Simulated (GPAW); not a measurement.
**Cost against accuracy in the optics of GaN**

Aim: to see which settings the spectrum of GaN depends on, and what each costs.

Calculated with GPAW 26.7.0; DFT, PBE, plane-wave PAW (GPAW data sets), scalar-relativistic, RPA, optical limit.

## 1. Starting point

It takes space group F-43m (No. 216, cubic). Conventional cell: a = 4.507 Å, b = 4.507 Å, c = 4.507 Å, α = 90.00°, β = 90.00°, γ = 90.00°. Nearest to Ga lie 4 N at 1.95 Å. Nearest to N lie 4 Ga at 1.95 Å. Farther neighbours and most contacts between anions are not listed.

Coordinates:

```cif
data_structure
_symmetry_space_group_name_H-M 'P 1'
_symmetry_Int_Tables_number 1
_cell_length_a 3.1869
_cell_length_b 3.1869
_cell_length_c 3.1869
_cell_angle_alpha 60.000
_cell_angle_beta 60.000
_cell_angle_gamma 60.000
_cell_volume 22.89
loop_
_atom_site_label
_atom_site_type_symbol
_atom_site_fract_x
_atom_site_fract_y
_atom_site_fract_z
_atom_site_occupancy
Ga1 Ga 0.00000 0.00000 0.00000 1
N2 N 0.25000 0.25000 0.25000 1
```

## 2. Dielectric function, RPA

Local fields let the induced charge screen the field inside the cell, which as a rule lowers ε, most along directions where the density is uneven.

df.py reads:

```python
from gpaw.response.df import DielectricFunction

df = DielectricFunction('full.gpw', frequencies={'type': 'nonlinear', 'domega0': 0.03, 'omega2': 8},
                        ecut=50,
                        eta=0.15,
                        nbands=18,
                        txt='df.txt')
for direction in ['x']:
    df.get_dielectric_function(xc='RPA', direction=direction, filename=f'df_{direction}.csv')
```

Started as:

```bash
$ OMP_NUM_THREADS=1 python df.py
```

Numbers of over 12 decimals in the logs are rounded to 6 here.

What it wrote:

```text
Using integrator: PointIntegrator
NonLinearFrequencyDescriptor(from 0.000 to 49.084 eV, 463 points)
Nonperiodic BCs:  [False False False]
Using integrator: PointIntegrator
NonLinearFrequencyDescriptor(from 0.000 to 49.084 eV, 463 points)
Nonperiodic BCs:  [False False False]

Calculating chi0 body with:
    Ground state adapter containing:
    Number of spins: 1
    Number of kpoints: 2197
    Number of irreducible kpoints: 84
    Number of completely occupied states: 4
    Number of partially occupied states: 4

    Linear response parametrization:
    q_c: [0.0, 0.0, 0.0]
[...]
Calculating chi0 optical extensions with:
    Ground state adapter containing:
    Number of spins: 1
    Number of kpoints: 2197
    Number of irreducible kpoints: 84
    Number of completely occupied states: 4
    Number of partially occupied states: 4

    Linear response parametrization:
    Number of frequency points: 463
    Planewave cutoff: 50.0
    Number of bands: 18
    Number of planewaves: 15
    Broadening (eta): 0.15
Integrating chi0 head and wings.

Symmetries of q_c:
    Direct symmetries (Uq -> q): 24
    Indirect symmetries (TUq -> q): 24
In total 48 allowed symmetries.

84 groups of equivalent kpoints. 96.176604% reduction.

Integral kind: spectral function wings
```

Run time: 4.3 s. Hardware: 1 thread of Intel Xeon at 2.60GHz (Ice Lake), shared host; peak memory 0.2 GiB.

This step gave:

| Quantity | Value |
| --- | --- |
| electronic dielectric constant ε∞, mean over x, y and z (by symmetry where fewer were run) | 5.821 |
| main peak of Im epsilon, first axis | 7.172 eV |

Values under the direct gap are tails of Lorentzian lines. Im ε, E ∥ x against photon energy; read off at these points:

```csv
photon energy (eV),"Im ε, E ∥ x"
0.000,0
0.250,0.0155
0.500,0.0328
0.750,0.0545
1.000,0.0871
1.250,0.152
1.500,0.373
1.750,0.857
2.000,0.508
2.250,1.13
2.500,1.70
2.750,1.46
3.000,1.54
3.250,1.50
3.500,2.54
3.750,2.16
4.000,1.93
4.250,1.88
4.500,3.05
4.750,2.82
5.000,2.81
5.250,3.83
5.500,4.60
5.750,4.02
6.000,6.82
6.125,7.28
6.250,6.52
6.500,6.58
6.750,7.57
7.000,7.53
7.153,7.88
7.250,7.62
7.500,6.14
7.750,6.69
8.000,5.91
8.250,3.84
8.500,2.79
8.750,3.76
9.000,4.80
9.250,5.40
9.500,5.44
9.617,5.56
9.750,5.48
10.000,5.05
10.250,4.28
10.500,3.91
10.750,3.60
11.000,4.15
11.250,4.38
11.500,5.02
11.750,5.14
11.866,5.25
12.000,5.22
12.250,4.97
12.500,3.96
12.750,3.25
13.000,3.32
13.250,2.98
13.500,2.54
13.750,2.01
```

## 3. Scissors of 0.4 eV

A scissors shift moves all empty bands up rigidly, as a cheap stand-in for the quasiparticle correction.

df.py, as its differences from that of step 2:

```diff
@@ -6,2 +6,3 @@
                         nbands=18,
+                        eshift=0.4,
                         txt='df.txt')
```

Started as:

```bash
$ OMP_NUM_THREADS=1 python df.py
```

What it wrote:

```text
Using integrator: PointIntegrator
NonLinearFrequencyDescriptor(from 0.000 to 49.084 eV, 463 points)
Nonperiodic BCs:  [False False False]
Using integrator: PointIntegrator
NonLinearFrequencyDescriptor(from 0.000 to 49.084 eV, 463 points)
Nonperiodic BCs:  [False False False]

Calculating chi0 body with:
    Ground state adapter containing:
    Number of spins: 1
    Number of kpoints: 2197
    Number of irreducible kpoints: 84
    Number of completely occupied states: 4
    Number of partially occupied states: 4

    Linear response parametrization:
    q_c: [0.0, 0.0, 0.0]
[...]
Calculating chi0 optical extensions with:
    Ground state adapter containing:
    Number of spins: 1
    Number of kpoints: 2197
    Number of irreducible kpoints: 84
    Number of completely occupied states: 4
    Number of partially occupied states: 4

    Linear response parametrization:
    Number of frequency points: 463
    Planewave cutoff: 50.0
    Number of bands: 18
    Number of planewaves: 15
    Broadening (eta): 0.15
Integrating chi0 head and wings.

Symmetries of q_c:
    Direct symmetries (Uq -> q): 24
    Indirect symmetries (TUq -> q): 24
In total 48 allowed symmetries.

84 groups of equivalent kpoints. 96.176604% reduction.

Integral kind: spectral function wings
```

The job ended after 4 s (1 thread; peak memory 0.2 GiB).

This step gave:

- electronic dielectric constant ε∞, mean over x, y and z (by symmetry where fewer were run): 5.519
- main peak of Im epsilon, first axis: 7.572 eV

The runs together. The Im ε by photon energy; read off at these points:

```csv
photon energy (eV),base run,scissors of 0.4 eV
0.00,0,0
0.50,0.0328,0.0224
1.00,0.0871,0.0522
1.50,0.373,0.115
2.00,0.508,0.633
2.50,1.70,0.610
3.00,1.54,1.45
3.50,2.54,1.55
4.00,1.93,2.67
4.50,3.05,1.66
5.00,2.81,2.91
5.50,4.60,3.01
6.00,6.82,4.22
6.12,7.28,3.87
6.50,6.58,7.31
7.00,7.53,7.20
7.15,7.87,7.58
7.50,6.14,7.74
8.00,5.91,6.31
8.50,2.79,4.94
9.00,4.80,2.98
9.50,5.44,5.13
9.62,5.56,5.40
10.00,5.05,5.56
10.50,3.91,4.57
11.00,4.15,3.64
11.50,5.02,4.17
11.87,5.25,5.02
12.00,5.22,4.99
12.50,3.96,5.14
13.00,3.32,3.52
13.50,2.54,3.10
```

ε∞ goes from 5.82 to 5.52 and the main peak goes from 7.17 to 7.57 eV, at about the same cost.

## 4. Scissors of 0.8 eV

df.py, as its differences from that of step 3:

```diff
@@ -6,3 +6,3 @@
                         nbands=18,
-                        eshift=0.4,
+                        eshift=0.8,
                         txt='df.txt')
```

Started as:

```bash
$ OMP_NUM_THREADS=1 python df.py
```

What it wrote:

```text
Using integrator: PointIntegrator
NonLinearFrequencyDescriptor(from 0.000 to 49.084 eV, 463 points)
Nonperiodic BCs:  [False False False]
Using integrator: PointIntegrator
NonLinearFrequencyDescriptor(from 0.000 to 49.084 eV, 463 points)
Nonperiodic BCs:  [False False False]

Calculating chi0 body with:
    Ground state adapter containing:
    Number of spins: 1
    Number of kpoints: 2197
    Number of irreducible kpoints: 84
    Number of completely occupied states: 4
    Number of partially occupied states: 4

    Linear response parametrization:
    q_c: [0.0, 0.0, 0.0]
[...]
Calculating chi0 optical extensions with:
    Ground state adapter containing:
    Number of spins: 1
    Number of kpoints: 2197
    Number of irreducible kpoints: 84
    Number of completely occupied states: 4
    Number of partially occupied states: 4

    Linear response parametrization:
    Number of frequency points: 463
    Planewave cutoff: 50.0
    Number of bands: 18
    Number of planewaves: 15
    Broadening (eta): 0.15
Integrating chi0 head and wings.

Symmetries of q_c:
    Direct symmetries (Uq -> q): 24
    Indirect symmetries (TUq -> q): 24
In total 48 allowed symmetries.

84 groups of equivalent kpoints. 96.176604% reduction.

Integral kind: spectral function wings
```

Elapsed: 4.1 s, on 1 thread; peak memory 0.2 GiB.

Read-outs, printed or worked out from the files:

| Item | Value |
| --- | --- |
| electronic dielectric constant ε∞, mean over x, y and z (by symmetry where fewer were run) | 5.262 |
| main peak of Im epsilon, first axis | 7.969 eV |

The runs together. The Im ε by photon energy; read off at these points:

```csv
photon energy (eV),base run,scissors of 0.8 eV
0.00,0,0
0.50,0.0328,0.0165
1.00,0.0871,0.0365
1.50,0.373,0.0674
2.00,0.508,0.147
2.50,1.70,0.899
3.00,1.54,0.896
3.50,2.54,1.51
4.00,1.93,1.44
4.50,3.05,2.41
5.00,2.81,1.69
5.50,4.60,2.80
6.00,6.82,3.55
6.12,7.28,4.10
6.50,6.58,3.86
7.00,7.53,6.85
7.15,7.87,6.27
7.50,6.14,7.59
8.00,5.91,7.84
8.50,2.79,6.64
9.00,4.80,4.07
9.50,5.44,3.46
9.62,5.56,4.15
10.00,5.05,5.37
10.50,3.91,5.52
11.00,4.15,4.36
11.50,5.02,3.53
11.87,5.25,4.17
12.00,5.22,4.29
12.50,3.96,5.07
13.00,3.32,5.06
13.50,2.54,3.31
```

ε∞ goes from 5.82 to 5.26 and the main peak goes from 7.17 to 7.97 eV, at about the same cost.

## 5. Scissors of 1.2 eV

The gap is opened by hand; the transitions move up and the static response falls.

df.py, as its differences from that of step 4:

```diff
@@ -6,3 +6,3 @@
                         nbands=18,
-                        eshift=0.8,
+                        eshift=1.2,
                         txt='df.txt')
```

Started as:

```bash
$ OMP_NUM_THREADS=1 python df.py
```

What it wrote:

```text
Using integrator: PointIntegrator
NonLinearFrequencyDescriptor(from 0.000 to 49.084 eV, 463 points)
Nonperiodic BCs:  [False False False]
Using integrator: PointIntegrator
NonLinearFrequencyDescriptor(from 0.000 to 49.084 eV, 463 points)
Nonperiodic BCs:  [False False False]

Calculating chi0 body with:
    Ground state adapter containing:
    Number of spins: 1
    Number of kpoints: 2197
    Number of irreducible kpoints: 84
    Number of completely occupied states: 4
    Number of partially occupied states: 4

    Linear response parametrization:
    q_c: [0.0, 0.0, 0.0]
[...]
Calculating chi0 optical extensions with:
    Ground state adapter containing:
    Number of spins: 1
    Number of kpoints: 2197
    Number of irreducible kpoints: 84
    Number of completely occupied states: 4
    Number of partially occupied states: 4

    Linear response parametrization:
    Number of frequency points: 463
    Planewave cutoff: 50.0
    Number of bands: 18
    Number of planewaves: 15
    Broadening (eta): 0.15
Integrating chi0 head and wings.

Symmetries of q_c:
    Direct symmetries (Uq -> q): 24
    Indirect symmetries (TUq -> q): 24
In total 48 allowed symmetries.

84 groups of equivalent kpoints. 96.176604% reduction.

Integral kind: spectral function wings
```

Wall time 3.8 s (1 thread); peak memory 0.2 GiB.

Read-outs, printed or worked out from the files:

* electronic dielectric constant ε∞, mean over x, y and z (by symmetry where fewer were run): 5.039
* main peak of Im epsilon, first axis: 8.376 eV

The runs together. The Im ε by photon energy; read off at these points:

```csv
photon energy (eV),base run,scissors of 1.2 eV
0.00,0,0
0.50,0.0328,0.0128
1.00,0.0871,0.0275
1.50,0.373,0.0472
2.00,0.508,0.0814
2.50,1.70,0.191
3.00,1.54,0.759
3.50,2.54,1.48
4.00,1.93,1.38
4.50,3.05,1.68
5.00,2.81,1.96
5.50,4.60,2.21
6.00,6.82,2.91
6.12,7.28,2.95
6.50,6.58,4.05
7.00,7.53,4.47
7.15,7.87,6.40
7.50,6.14,6.32
8.00,5.91,7.59
8.39,3.19,7.88
8.50,2.79,7.24
9.00,4.80,6.65
9.50,5.44,3.65
9.62,5.56,3.03
10.00,5.05,4.05
10.50,3.91,5.42
10.81,3.77,5.56
11.00,4.15,5.48
11.50,5.02,4.22
11.87,5.25,3.52
12.00,5.22,3.76
12.50,3.96,4.56
13.00,3.32,5.24
13.50,2.54,4.88
```

ε∞ goes from 5.82 to 5.04 and the main peak goes from 7.17 to 8.38 eV, at about the same cost.

## 6. Scissors of 1.6 eV

df.py, as its differences from that of step 5:

```diff
@@ -6,3 +6,3 @@
                         nbands=18,
-                        eshift=1.2,
+                        eshift=1.6,
                         txt='df.txt')
```

Started as:

```bash
$ OMP_NUM_THREADS=1 python df.py
```

What it wrote:

```text
Using integrator: PointIntegrator
NonLinearFrequencyDescriptor(from 0.000 to 49.084 eV, 463 points)
Nonperiodic BCs:  [False False False]
Using integrator: PointIntegrator
NonLinearFrequencyDescriptor(from 0.000 to 49.084 eV, 463 points)
Nonperiodic BCs:  [False False False]

Calculating chi0 body with:
    Ground state adapter containing:
    Number of spins: 1
    Number of kpoints: 2197
    Number of irreducible kpoints: 84
    Number of completely occupied states: 4
    Number of partially occupied states: 4

    Linear response parametrization:
    q_c: [0.0, 0.0, 0.0]
[...]
Calculating chi0 optical extensions with:
    Ground state adapter containing:
    Number of spins: 1
    Number of kpoints: 2197
    Number of irreducible kpoints: 84
    Number of completely occupied states: 4
    Number of partially occupied states: 4

    Linear response parametrization:
    Number of frequency points: 463
    Planewave cutoff: 50.0
    Number of bands: 18
    Number of planewaves: 15
    Broadening (eta): 0.15
Integrating chi0 head and wings.

Symmetries of q_c:
    Direct symmetries (Uq -> q): 24
    Indirect symmetries (TUq -> q): 24
In total 48 allowed symmetries.

84 groups of equivalent kpoints. 96.176604% reduction.

Integral kind: spectral function wings
```

It took 3.9 s on 1 thread; peak memory 0.2 GiB.

Numbers from this step:

| Item | Value |
| --- | --- |
| electronic dielectric constant ε∞, mean over x, y and z (by symmetry where fewer were run) | 4.843 |
| main peak of Im epsilon, first axis | 8.768 eV |

The runs together. Im ε against photon energy; read off at these points:

```csv
photon energy (eV),base run,scissors of 1.6 eV
0.00,0,0
0.50,0.0328,0.0102
1.00,0.0871,0.0216
1.50,0.373,0.0358
2.00,0.508,0.0564
2.50,1.70,0.0960
3.00,1.54,0.262
3.50,2.54,0.565
4.00,1.93,1.99
4.50,3.05,1.33
5.00,2.81,2.15
5.50,4.60,1.90
6.00,6.82,2.84
6.12,7.28,3.04
6.50,6.58,2.98
7.00,7.53,4.35
7.15,7.87,4.48
7.50,6.14,5.81
8.00,5.91,6.33
8.50,2.79,7.55
8.77,3.88,7.90
9.00,4.80,6.45
9.50,5.44,6.35
9.62,5.56,5.80
10.00,5.05,3.14
10.50,3.91,4.51
11.00,4.15,5.36
11.25,4.38,5.57
11.50,5.02,5.43
11.87,5.25,4.26
12.00,5.22,4.11
12.50,3.96,4.06
13.00,3.32,4.91
13.50,2.54,5.29
```

ε∞ goes from 5.82 to 4.84 and the main peak goes from 7.17 to 8.77 eV, at about the same cost.

## 7. Scissors of 2 eV

df.py, as its differences from that of step 6:

```diff
@@ -6,3 +6,3 @@
                         nbands=18,
-                        eshift=1.6,
+                        eshift=2.0,
                         txt='df.txt')
```

Started as:

```bash
$ OMP_NUM_THREADS=1 python df.py
```

What it wrote:

```text
Using integrator: PointIntegrator
NonLinearFrequencyDescriptor(from 0.000 to 49.084 eV, 463 points)
Nonperiodic BCs:  [False False False]
Using integrator: PointIntegrator
NonLinearFrequencyDescriptor(from 0.000 to 49.084 eV, 463 points)
Nonperiodic BCs:  [False False False]

Calculating chi0 body with:
    Ground state adapter containing:
    Number of spins: 1
    Number of kpoints: 2197
    Number of irreducible kpoints: 84
    Number of completely occupied states: 4
    Number of partially occupied states: 4

    Linear response parametrization:
    q_c: [0.0, 0.0, 0.0]
[...]
Calculating chi0 optical extensions with:
    Ground state adapter containing:
    Number of spins: 1
    Number of kpoints: 2197
    Number of irreducible kpoints: 84
    Number of completely occupied states: 4
    Number of partially occupied states: 4

    Linear response parametrization:
    Number of frequency points: 463
    Planewave cutoff: 50.0
    Number of bands: 18
    Number of planewaves: 15
    Broadening (eta): 0.15
Integrating chi0 head and wings.

Symmetries of q_c:
    Direct symmetries (Uq -> q): 24
    Indirect symmetries (TUq -> q): 24
In total 48 allowed symmetries.

84 groups of equivalent kpoints. 96.176604% reduction.

Integral kind: spectral function wings
```

The job ended after 3.9 s (1 thread; peak memory 0.2 GiB).

Numbers from this step:

| Property | Result |
| --- | --- |
| electronic dielectric constant ε∞, mean over x, y and z (by symmetry where fewer were run) | 4.669 |
| main peak of Im epsilon, first axis | 9.168 eV |

The runs together. The Im ε by photon energy; read off at these points:

```csv
photon energy (eV),base run,scissors of 2 eV
0.00,0,0
0.50,0.0328,0.00842
1.00,0.0871,0.0176
1.50,0.373,0.0284
2.00,0.508,0.0428
2.50,1.70,0.0651
3.00,1.54,0.113
3.50,2.54,0.395
4.00,1.93,0.527
4.50,3.05,1.72
5.00,2.81,1.55
5.50,4.60,2.54
6.00,6.82,1.91
6.12,7.28,1.63
6.50,6.58,3.06
7.00,7.53,2.82
7.15,7.87,3.26
7.50,6.14,4.60
8.00,5.91,6.82
8.50,2.79,6.60
9.00,4.80,7.53
9.15,5.28,7.89
9.50,5.44,6.19
9.62,5.56,6.38
10.00,5.05,5.91
10.50,3.91,2.82
11.00,4.15,4.82
11.50,5.02,5.46
11.63,4.98,5.58
11.87,5.25,5.48
12.00,5.22,5.05
12.50,3.96,3.93
13.00,3.32,4.17
13.50,2.54,5.05
```

ε∞ goes from 5.82 to 4.67 and the main peak goes from 7.17 to 9.17 eV, at about the same cost.

## 8. Runs side by side

Times are for 1 thread of Intel Xeon at 2.60GHz (Ice Lake), shared host. The runs compared:

```csv
no.,run,"electronic dielectric constant ε∞, mean over x, y and z (by symmetry where fewer were run)","main peak of Im epsilon, first axis (eV)",time,memory (GiB)
1,"dielectric function, RPA",5.821,7.172,4.3 s,0.2
2,scissors of 0.4 eV,5.519,7.572,4 s,0.2
3,scissors of 0.8 eV,5.262,7.969,4.1 s,0.2
4,scissors of 1.2 eV,5.039,8.376,3.8 s,0.2
5,scissors of 1.6 eV,4.843,8.768,3.9 s,0.2
6,scissors of 2 eV,4.669,9.168,3.9 s,0.2
```

## 9. What came out

| Quantity | Value |
| --- | --- |
| electronic dielectric constant ε∞, mean over x, y and z (by symmetry where fewer were run) (RPA) | 5.82 |
| main peak of Im epsilon, first axis | 7.17 eV |

In words: ε∞ moves most in “scissors of 2 eV” (-20 %), “scissors of 1.6 eV” (-17 %) and “scissors of 1.2 eV” (-13 %). Local fields change the static value along x from 6.02 to 5.82 (-3 %). Across the runs of step 8 the electronic dielectric constant ε∞, mean over x, y and z (by symmetry where fewer were run) runs from 4.67 (scissors of 2 eV) to 5.82 (dielectric function, RPA). Excitons and phonon-assisted transitions are missing; PBE gaps are as a rule too small, which pulls the onset down and ε∞ up. The sum runs over mesh points, so small or evenly spaced maxima can still be ripples of the mesh.

[Machine, clock and banner lines and Python warnings are left out of the logs.]

[Logs are printed without paths, hosts, clocks, repeated set-up lines and the standing remarks that a program may print on its own settings, such as how far it seeks lower states.]

[Hosts, paths, dates, database ids (printed as entryN), source tags and the programs' standing remarks are cut or masked in the printed files.]
